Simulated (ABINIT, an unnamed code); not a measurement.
Two runs on CsAsF6 (R-3).

```xyz
8
Lattice="3.8559 2.2262 2.6220 -3.8559 2.2262 2.6220 0.0000 -4.4524 2.6220" Properties=species:S:1:pos:R:3 pbc="T T T"
Cs    0.0000    0.0000    3.9331
As    0.0000    0.0000    0.0000
F    -0.3311   -3.0713    3.6379
F    -2.4942    1.8224    3.6379
F    -2.8254   -1.2489    4.2283
F     2.4942   -1.8224    4.2283
F     0.3311    3.0713    4.2283
F     2.8254    1.2489    3.6379
```

The cell and positions are those that the Materials Project relaxed with its own functionals (PBE, PBE+U or r2SCAN), kept fixed. Spin-orbit coupling is left out unless a run names it.

The first (ABINIT, G0W0 on PBEsol, norm-conserving files, 2×2×2 mesh, 201 bands, screening to 141.5 eV, Godby-Needs plasmon pole) moved the gap on the mesh from 5.68 eV to 10.35 eV.

**Question.** What gap does the second give (ABINIT, G0W0 on PBEsol, norm-conserving files, 2×2×2 mesh, 201 bands, screening to 141.5 eV, contour deformation)?

10.28 eV, that is −0.07 eV from the first. These two treatments agree here; that need not hold for other pole counts or grids.

In the G0W0 run levels were corrected at 1 k point alone, so a gap called «on the mesh» is the least over those, and an edge elsewhere would be missed.

The 2×2×2 mesh is coarse for this cell, which bears on the long-range parts of exchange and screening.

Measured cost of this study's runs, whether or not they are used above (ABINIT, PBEsol, CsAsF6, 8 atoms, cutoff 44 Ha), all on 8 MPI ranks of Arm Neoverse V2, shared host:

| run | k-mesh | bands | screening cutoff | frequencies | wall time |
| --- | --- | --- | --- | --- | --- |
| SCF | 4×4×4 | – | – | – | 69 s |
| states at fixed density | 2×2×2 | 484 | – | – | 6.9 min |
| screening | 2×2×2 | 201 | 5.2 Ha | plasmon pole | 73 s |
| G0W0 self-energy | 2×2×2 | 201 | 5.2 Ha | plasmon pole | 9.1 s |
| screening | 2×2×2 | 201 | 5.2 Ha | – | 85 s |
| G0W0 self-energy | 2×2×2 | 201 | 5.2 Ha | contour deformation | 7.6 s |

Each time is that of one step. Some steps read the files of earlier runs, which need not all be listed here.

[Paths, hosts, dates, memory and timing lines, banners, echoed tables and standing remarks are left out of the program output.]

[Logs are printed without paths, hosts, clocks, repeated set-up lines and the standing remarks that a program may print on its own settings, such as how far it seeks lower states.]

[Runs of the session that timed out or met a known fault of the program may be left out.]

[Hosts, paths, dates, database ids (printed as entryN), source tags and the programs' standing remarks are cut or masked in the printed files.]

[G0W0 gaps are taken among the corrected bands and points alone; a level outside them can change the order at an edge.]

[Where the unnamed code stands beside ABINIT at settings called matched, ABINIT's density can come from a denser mesh and the files from another edition; pairs whose starting gaps differed by over 0.03 eV were left out, so agreement reads better than it is.]
